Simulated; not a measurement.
# Mg2Si (Fm-3m): given cell or relaxed cell?

Aim: gaps of Mg2Si (Fm-3m) at the database cell and after a full relaxation.

Method: PBE, HSE06 and G0W0, plane waves, PAW.

**1. Set-up**

Symmetry: Fm-3m, No. 225, cubic system. The conventional cell has a = 6.350 Å, b = 6.350 Å, c = 6.350 Å, α = 90.00°, β = 90.00°, γ = 90.00°. Mg has 4 Si at 2.75 Å nearest. Nearest to Si lie 8 Mg at 2.75 Å. Farther neighbours are not listed.

The cell and positions come from the Crystallography Open Database and are kept as given unless a step says otherwise.

**2. PBE bands at the given cell**

Levels along a band path, at the cheap level, show where the edges lie and whether the meshes to come will hold them.

This step: DFT, PBE, plane waves, PAW; PAW set soft_1.

input.yaml reads:

```yaml
crystal:
  lattice:
    - [0.0, 3.175, 3.175]
    - [3.175, 0.0, 3.175]
    - [3.175, 3.175, 0.0]
  atoms:
    - { symbol: Mg, position: [0.25, 0.25, 0.25] }
    - { symbol: Mg, position: [0.75, 0.75, 0.75] }
    - { symbol: Si, position: [0.0, 0.0, 0.0] }
kpoints:
  mp_grid: { grid: [6, 6, 6] }
  band_path:
    path:
      - [[0.0, 0.0, 0.0], [0.5, 0.0, 0.5], [0.625, 0.25, 0.625]]
      - [[0.375, 0.375, 0.75], [0.0, 0.0, 0.0], [0.5, 0.5, 0.5], [0.5, 0.25, 0.75], [0.5, 0.0, 0.5]]
    npoints: 10
hamiltonian:
  xc: pbe
  pseudopotentials: { kind: paw, paw: { folder: soft_1 } }
scf:
  occupations: { method: fermi_dirac, width: 0.02 }
  n_extra_bands: 5
output:
  eigenvalues: true
  write_density: true
  write_potential: true
  elf: true
  volumetric_format: npy
```

Run with:

```console
dft run input.yaml --threads 3 --pin off --max-ram 92160MiB --backend cuda --events-out ev --progress --plain --runs-dir out --devices 1 --max-vram 13GiB
```

Numbers of over 12 decimals in the logs are rounded to 6 here.

What it wrote:

```text
scf.n_extra_bands = 5 over 12 filled bands (N_el = 24.0): the run solves 17 bands
GPUs: using 1 of 1 available (devices: 1).
Engine: dft, x86_64-unknown-linux-gnu
Pseudopotentials: kind: paw
Pseudopotential: Mg, paw, valence charge 10, recommended cutoff 420 eV (normal), soft_1/Mg.paw
Pseudopotential: Si, paw, valence charge 4, recommended cutoff 420 eV (normal), soft_1/Si.paw
Functional definition: PBE
  parameter kappa = 0.804
  parameter beta = 0.066725
  exchange = pbe_x(kappa = kappa, mu = beta*pi^2/3)
  correlation = pbe_c(beta = beta)
device memory: the entry about to start is reckoned to put 0.8 GiB on a device that reports 46.0 GiB free (of which the cap on the GPU budget leaves the run 13.0 GiB)
GPU FFT provider: cuFFT
GPU libraries: cuBLAS 13.8.2, cuFFT 12.4.0, cuSOLVER 12.3.4
Crystal: 3 atoms, lattice volume = 64.012 Å³
Basis set: ecut = 420 eV, 1243 PW (Γ)
Bands: 17, of which v1, the nominal top of the filled ones, is band 12 counted from 1 (11 counted from 0)
Symmetry: 48 space group operations
Space group: Fm-3m (ITA 225), of the structure as read, at distance tolerance 4.0e-5 Å
k-points: 16 of 216
Non-local potential: Mg, projectors of the file, l = 0: 3, l = 1: 2, l = 2: 1
Non-local potential: Si, projectors of the file, l = 0: 2, l = 1: 2, l = 2: 1
PAW form: soft (Blöchl's): semilocal exchange-correlation on the pseudo side does not see the compensation charge
PAW one-centre angular grid: Mg, 110 points (default); XC on 64 Gauss nodes
PAW one-centre angular grid: Si, 110 points (default); XC on 64 Gauss nodes
Initial density: superposition of atomic densities (chi_scale 0.1, normalization cell, long waves kept (reshape's long-wave potential 0.00 eV rms))
Initial wavefunctions: pseudopotential atomic-orbital guess
GPU buffer pool allocated for 32768 grid points (all kernels)
GPU transforms: local potential and band sums: pruned to the plane-wave sphere, on 30×30×30
Functional: x = pbe(κ = 0.804, μ = 0.219515), c = pbe(β = 0.066725)
SCF iter   1: F=—  HF=-4484.157019 eV  |F-HF|=—  |Δ(HF+E_count)|=         —  Δρ=2.91e-2  dr2=1.16e0  ethr=3.10e-3  ⟨swp⟩=6.1  Hψ=1450  notcnv=0
preconditioner: auto → none  [insulator: Δε(μ)=0.754 eV  Ē_g=7.851 eV  σ=0.020 eV  W_gap=1.00  n_scr=14 (ndim 8)  ℏωp=13.1 eV  f_vac=0.000  D(μ)=0.00/eV (n_scr^D=0)  ε∞_Penn≈3.8]
SCF iter   2: F=—  HF=-4483.865112 eV  |F-HF|=—  |Δ(HF+E_count)|=   2.92e-1  Δρ=1.07e-2  dr2=6.38e-2  ethr=3.10e-3  ⟨swp⟩=3.0  Hψ=582  notcnv=0
SCF iter   3: F=—  HF=-4483.869285 eV  |F-HF|=—  |Δ(HF+E_count)|=   4.17e-3  Δρ=4.87e-3  dr2=1.41e-2  ethr=2.66e-4  ⟨swp⟩=2.0  Hψ=351  notcnv=0
SCF iter   4: F=—  HF=-4483.871997 eV  |F-HF|=—  |Δ(HF+E_count)|=   2.71e-3  Δρ=2.00e-4  dr2=1.35e-5  ethr=5.86e-5  ⟨swp⟩=2.0  Hψ=400  notcnv=0
SCF iter   5: F=—  HF=-4483.872006 eV  |F-HF|=—  |Δ(HF+E_count)|=   9.12e-6  Δρ=6.20e-5  dr2=1.08e-6  ethr=5.63e-8  ⟨swp⟩=2.8  Hψ=459  notcnv=0
SCF iter   6: F=-4483.872008 eV  HF=-4483.872008 eV  |F-HF|=7.82e-11  |Δ(HF+E_count)|=   1.51e-6  Δρ=3.68e-6  dr2=9.00e-9  ethr=4.17e-10  ⟨swp⟩=4.5  Hψ=925  notcnv=0
SCF 1 converged in 6 iterations: F = -4483.872008 eV  dr2 = 9.00e-9
[...]
device memory: the entry about to start is reckoned to put 1.1 GiB on a device that reports 46.0 GiB free (of which the cap on the GPU budget leaves the run 13.0 GiB)
NSCF: frozen V_eff on 62 k-points, pencils in batches of 32, up to order 76
SCF converged after 6 iterations
Free energy (F): -4483.872008 eV
Harris-Foulkes:  -4483.872008 eV  (|F-HF|=7.82e-11)
Internal energy: -4483.871967 eV  (E = F + TS)
E sigma→0 (E₀):  -4483.871987 eV
Entropy (-TS):   -0.000041 eV (-0.014 meV/atom)
Fermi energy:    5.963953 eV
--- Per-component energies (eV) ---
  E_band       = -704.634376
  E_kinetic    = 179.618430
  E_local      = -3583.796208  (includes V_loc(G=0)·N_el)
  E_nonlocal   = 413.085652
  E_hartree    = 1245.589232
  E_xc         = -108.989047
  E_vxc        = -115.547482  (∫ρ·V_xc dr)
  E_paw        = -1113.917380  (= ΣΔE_a)
  E_vpaw       = -89.172257  (= ΣTr[D̂ρ^β])
  E_aug_tail   = -0.000257  (compensation charges beyond the density's cutoff)
  E_ewald      = -1515.462388
  E_smearing   = -0.000041  (= −TS)
  E_closure    = 0.000000  (closes the sum)
  Σ components = -4483.872008   (vs F -4483.872008, Δ=0.00e0)
--- Band table (eV; the first three rows and the last of 16) ---
  k-point 0: bands = [... 8 lower, -3.2502, 5.8619, 5.8619, 5.8619, 7.7399, 8.4323, 8.4323, 8.4323, ... 1 higher]
  k-point 1: bands = [... 8 lower, -3.0021, 4.1608, 5.6158, 5.6158, 7.7901, 8.8351, 8.8351, 9.6811, ... 1 higher]
  k-point 2: bands = [... 8 lower, -2.3408, 2.1166, 5.2850, 5.2850, 7.3073, 8.6802, 8.6802, 11.0708, ... 1 higher]
  k-point 15: bands = [... 8 lower, -1.2236, 1.8084, 2.8741, 3.3472, 7.6013, 7.9928, 10.9007, 11.0266, ... 1 higher]
```

Elapsed: 7 s, on 1 × NVIDIA H100 80GB HBM3 (shared by 6 runs) with 3 threads of AMD EPYC 7R13 (Zen 3), shared host; peak memory 0.87 GiB.

In the SCF lines HF is the Harris–Foulkes energy and dr2 the Hartree energy of the density residual, in eV; the loop may stop once dr2 is under the threshold and the program's other checks hold. Hψ counts applications of the Hamiltonian.

This step gave:

- filled bands: 12
- gap: 0.2040 eV
- valence top at: Γ
- conduction bottom at: X
- least direct gap: 1.878 eV

The gap is indirect, with the least direct gap 1.67 eV higher.

**3. The relaxed cell**

Cell and ions were relaxed with PBE; that run is not shown. It left this cell:

It takes space group Fm-3m (No. 225, cubic). Conventional cell: a = 6.364 Å, b = 6.364 Å, c = 6.364 Å, α = 90.00°, β = 90.00°, γ = 90.00°. Nearest to Mg lie 4 Si at 2.76 Å. Nearest to Si lie 8 Mg at 2.76 Å. Farther neighbours are not listed.

**4. PBE at the relaxed cell**

input.yaml, as its differences from that of step 2:

```diff
@@ -2,5 +2,5 @@
   lattice:
-    - [0.0, 3.175, 3.175]
-    - [3.175, 0.0, 3.175]
-    - [3.175, 3.175, 0.0]
+    - [0.0, 3.1817634782, 3.1817634782]
+    - [3.1817634782, 0.0, 3.1817634782]
+    - [3.1817634782, 3.1817634782, 0.0]
   atoms:
```

What it wrote:

```text
[...]
GPUs: using 1 of 1 available (devices: 1).
[...]
GPU FFT provider: cuFFT
GPU libraries: cuBLAS 13.8.2, cuFFT 12.4.0, cuSOLVER 12.3.4
Crystal: 3 atoms, lattice volume = 64.422 Å³
Basis set: ecut = 420 eV, 1243 PW (Γ)
Bands: 17, of which v1, the nominal top of the filled ones, is band 12 counted from 1 (11 counted from 0)
Symmetry: 48 space group operations
[...]
k-points: 16 of 216
[...]
--- Band table (eV; the first three rows and the last of 16) ---
  k-point 0: bands = [... 8 lower, -3.2763, 5.8082, 5.8082, 5.8082, 7.6485, 8.3698, 8.3698, 8.3698, ... 1 higher]
  k-point 1: bands = [... 8 lower, -3.0297, 4.1101, 5.5629, 5.5629, 7.7129, 8.7712, 8.7712, 9.5978, ... 1 higher]
  k-point 2: bands = [... 8 lower, -2.3733, 2.0759, 5.2331, 5.2331, 7.2294, 8.6210, 8.6210, 10.9995, ... 1 higher]
  k-point 15: bands = [... 8 lower, -1.2665, 1.7690, 2.8310, 3.3072, 7.5468, 7.9252, 10.8272, 10.9485, ... 1 higher]
[key lines of the parts left out:]
SCF converged after 6 iterations
Free energy (F): -4483.872455 eV
Fermi energy:    5.913994 eV
```

Wall time 7.3 s (1 × NVIDIA H100 80GB HBM3 (shared by 6 runs) with 3 threads); peak memory 0.9 GiB; 4.7 s of CPU time.

Numbers from this step:

```
gap                  : 0.2115 eV
valence top at       : Γ
conduction bottom at : X
least direct gap     : 1.840 eV
```

The gap is indirect, with the least direct gap 1.63 eV higher.

**5. HSE06 at the relaxed cell**

HSE06 mixes in a quarter of exact exchange at short range. Exchange couples all pairs of k points, which makes a full band path dear, so levels are read on the mesh and at chosen points.

This step: DFT, HSE06, plane waves, PAW; PAW set soft_1.

input.yaml, the sections that differ from step 4:

```yaml
kpoints:
  mp_grid: { grid: [4, 4, 4] }
  band_path:
    path:
      - [0.0, 0.0, 0.0]
      - [0.5, 0.0, 0.5]
      - [0.625, 0.25, 0.625]
      - [0.375, 0.375, 0.75]
      - [0.5, 0.5, 0.5]
      - [0.5, 0.25, 0.75]
    npoints: 1
hamiltonian:
  xc: hse06
  pseudopotentials: { kind: paw, paw: { folder: soft_1 } }
scf:
  occupations: { method: fixed }
  n_extra_bands: 5
# crystal, output: as in step 4
```

What it wrote:

```text
[...]
GPUs: using 1 of 1 available (devices: 1).
[...]
davidson cushion auto → on  (no smearing: the cushion is to keep the highest requested band from converging to the state above it; pin scf.eigensolver.cushion to override)
[...]
GPU FFT provider: cuFFT
GPU libraries: cuBLAS 13.8.2, cuFFT 12.4.0, cuSOLVER 12.3.4
Crystal: 3 atoms, lattice volume = 64.422 Å³
Basis set: ecut = 420 eV, 1243 PW (Γ)
[...]
E sigma→0 (E₀):  -4484.864925 eV
Fermi energy:    5.573319 eV
[...]
--- Band table (eV; the first three rows and the last of 8) ---
  k-point 0: bands = [... 8 lower, -4.6164, 5.5733, 5.5733, 5.5733, 8.0645, 8.6981, 8.6981, 8.6981, ... 1 higher]
  k-point 1: bands = [... 8 lower, -4.0099, 2.5323, 5.1039, 5.1039, 7.8017, 9.1770, 9.1770, 11.1281, ... 1 higher]
  k-point 2: bands = [... 8 lower, -3.0106, 0.3041, 4.7963, 4.7963, 7.3898, 8.6723, 8.6723, 11.2400, ... 1 higher]
  k-point 7: bands = [... 8 lower, -2.3294, 1.6219, 1.6219, 2.6838, 8.7505, 9.8074, 9.8074, 10.1419, ... 1 higher]
[key lines of the parts left out:]
Free energy (F): -4484.864925 eV
```

Elapsed: 25 s, on 1 × NVIDIA H100 80GB HBM3 (shared by 6 runs) with 3 threads; peak memory 1.1 GiB.

This step gave:

| Item | Value |
| --- | --- |
| gap | 0.5793 eV |
| valence top at | Γ |
| conduction bottom at | X |
| least direct gap | 2.491 eV |

The gap stands +0.37 eV against PBE.

**6. G0W0 at the relaxed cell**

Now the one-shot GW correction: screening in the RPA, then the self-energy of the levels asked for. This step takes PAW set soft_1 files.

This step: G0W0 on PBE, plane waves, PAW; PAW set soft_1.

input.yaml reads:

```yaml
crystal:
  lattice:
    - [0.0, 3.1817634782, 3.1817634782]
    - [3.1817634782, 0.0, 3.1817634782]
    - [3.1817634782, 3.1817634782, 0.0]
  atoms:
    - { symbol: Mg, position: [0.25, 0.25, 0.25] }
    - { symbol: Mg, position: [0.75, 0.75, 0.75] }
    - { symbol: Si, position: [0.0, 0.0, 0.0] }
kpoints:
  mp_grid: { grid: [4, 4, 4] }
hamiltonian:
  xc: pbe
  pseudopotentials: { kind: paw, paw: { folder: soft_1 } }
scf:
  occupations: { method: fixed }
gw:
  n_empty_bands: 192
  ecut_chi: 120
  qp_bands: [v2, c2]
  qp_kpoints: band_edges
  screening: { model: contour_deformation }
```

What it wrote:

```text
GPUs: using 1 of 1 available (devices: 1).
[...]
GPU FFT provider: cuFFT
GPU libraries: cuBLAS 13.8.2, cuFFT 12.4.0, cuSOLVER 12.3.4
Crystal: 3 atoms, lattice volume = 64.422 Å³
Basis set: ecut = 420 eV, 1243 PW (Γ)
Bands: 16, of which v1, the nominal top of the filled ones, is band 12 counted from 1 (11 counted from 0)
Symmetry: 48 space group operations
[...]
k-points: 8 of 64
[...]
1    14      8.8299    -5.3829    -4.1932    -9.5545  0.7417     8.8083     8.8083  root
[...]
6    11      3.9034   -12.8353     1.6869   -10.6422  0.7204     3.3925     3.3974  root
     6    12      3.9034   -12.8353     1.6869   -10.6422  0.7204     3.3925     3.3974  root
     6    13      6.0301    -4.7572    -3.4558    -8.0805  0.7637     5.8977     5.8976  root
     6    14      6.2165    -6.2784    -3.5316    -9.8107  0.7573     6.2173     6.2173  root
[key lines of the parts left out:]
SCF converged after 6 iterations
Free energy (F): -4483.733043 eV
Fermi energy:    5.849366 eV
```

Run time: 18 s. Hardware: 1 × NVIDIA H100 80GB HBM3 (shared by 6 runs) with 3 threads; peak memory 1.1 GiB.

This step gave:

```
bands summed                                 : 204
RPA ε∞ on this mesh (eigenvalues)            : 28.55, 28.55, 28.55
plane waves in the screening matrix          : 181
G0W0 gap on the mesh                         : 0.5095 eV
k of the valence top                         : 0, 0, 0
k of the conduction bottom                   : 0, -0.5, -0.5
starting gap on the mesh                     : 0.1807 eV
least direct G0W0 gap on the computed points : 2.319 eV
```

The gap on the mesh goes from 0.18 eV to 0.51 eV, a correction of +0.33 eV. Between the two edge states, bare exchange in place of the xc potential would open the gap by 4.58 eV, and correlation takes back 4.26 eV. The start differs from the 0.21 eV found before because the density comes from another mesh.

**7. G0W0 at the given cell**

input.yaml, the sections that differ from step 6:

```yaml
crystal:
  lattice:
    - [0.0, 3.175, 3.175]
    - [3.175, 0.0, 3.175]
    - [3.175, 3.175, 0.0]
  atoms:
    - { symbol: Mg, position: [0.25, 0.25, 0.25] }
    - { symbol: Mg, position: [0.75, 0.75, 0.75] }
    - { symbol: Si, position: [0.0, 0.0, 0.0] }
gw:
  n_empty_bands: 191
  ecut_chi: 120
  qp_bands: [v2, c2]
  qp_kpoints: band_edges
  screening: { model: contour_deformation }
# kpoints, hamiltonian, scf: as in step 6
```

What it wrote:

```text
GPUs: using 1 of 1 available (devices: 1).
[...]
GPU FFT provider: cuFFT
GPU libraries: cuBLAS 13.8.2, cuFFT 12.4.0, cuSOLVER 12.3.4
Crystal: 3 atoms, lattice volume = 64.012 Å³
Basis set: ecut = 420 eV, 1243 PW (Γ)
Bands: 16, of which v1, the nominal top of the filled ones, is band 12 counted from 1 (11 counted from 0)
Symmetry: 48 space group operations
[...]
k-points: 8 of 64
[...]
1    14      8.8918    -5.3999    -4.1973    -9.5774  0.7421     8.8720     8.8720  root
[...]
6    11      3.9486   -12.8670     1.6933   -10.6662  0.7209     3.4360     3.4411  root
     6    12      3.9486   -12.8670     1.6933   -10.6662  0.7209     3.4360     3.4411  root
     6    13      6.0763    -4.7740    -3.4572    -8.0995  0.7639     5.9448     5.9446  root
     6    14      6.2799    -6.2914    -3.5392    -9.8326  0.7577     6.2820     6.2820  root
[key lines of the parts left out:]
SCF converged after 6 iterations
Free energy (F): -4483.732610 eV
Fermi energy:    5.902949 eV
```

The job ended after 19 s (1 × NVIDIA H100 80GB HBM3 (shared by 6 runs) with 3 threads; peak memory 1.1 GiB; 21 s of CPU time).

Numbers from this step:

```yaml
bands_summed: 203
rpa_eps_infinity_on_this_mesh_eigenvalues: 28.22, 28.22, 28.22
plane_waves_in_the_screening_matrix: 181
g0w0_gap_on_the_mesh: 0.5037 eV
k_of_the_valence_top: 0, 0, 0
k_of_the_conduction_bottom: 0, -0.5, -0.5
starting_gap_on_the_mesh: 0.1733 eV
least_direct_g0w0_gap_on_the_computed_points: 2.359 eV
```

The gap on the mesh goes from 0.17 eV to 0.50 eV, a correction of +0.33 eV. Between the two edge states, bare exchange in place of the xc potential would open the gap by 4.59 eV, and correlation takes back 4.26 eV. The start differs from the 0.20 eV found before because the density comes from another mesh.

**8. Together**

G0W0 rows are gaps on the mesh, lowered by the amount that the mesh misses the start's edges, a rough step that assumes the same correction there.

```
   level  given cell (eV)  relaxed cell (eV)  change (eV)
     PBE             0.20               0.21        +0.01
   HSE06                -               0.58            -
G0W0@PBE             0.50               0.51        +0.01
```

**9. Results**

| Item | Value |
| --- | --- |
| volume change | +0.6 % |
| PBE, given cell | 0.20 eV |
| PBE, relaxed cell | 0.21 eV |
| HSE06, relaxed cell | 0.58 eV |
| G0W0@PBE, relaxed cell | 0.51 eV |
| G0W0@PBE, given cell | 0.50 eV |
| known limits | not at the basis limit; mesh may overstate the screening; coarse k mesh |

What this shows: Relaxation changes the volume by +0.6 % and the gap by +0.01 eV (PBE) and +0.01 eV (G0W0@PBE). Bands and cutoff are finite, so the gap is not at the basis limit. The miss can reach some tenths of an eV and take either sign; the mesh is an error of its own. The 4×4×4 mesh is coarse for this cell (its supercell is 18 Å along the shortest edge). The RPA ε∞ on it, from the PBE start, is 28.22; such meshes misread the long-range screening, most where the gap is narrow. The RPA ε∞ on this mesh reaches over 25; with a narrow direct gap a coarse mesh can overstate it, and the correction is then too small.

[Paths, hosts, dates, memory and timing lines, banners, echoed tables and standing remarks are left out of the program output.]

[Logs are printed without paths, hosts, clocks, repeated set-up lines and the standing remarks that a program may print on its own settings, such as how far it seeks lower states.]

[Runs of the session that timed out or met a known fault of the program may be left out.]

[Cells called generated may have been cut or substituted from an entry of the Crystallography Open Database or the Materials Project.]

[Hosts, paths, dates, database ids (printed as entryN), source tags and the programs' standing remarks are cut or masked in the printed files.]
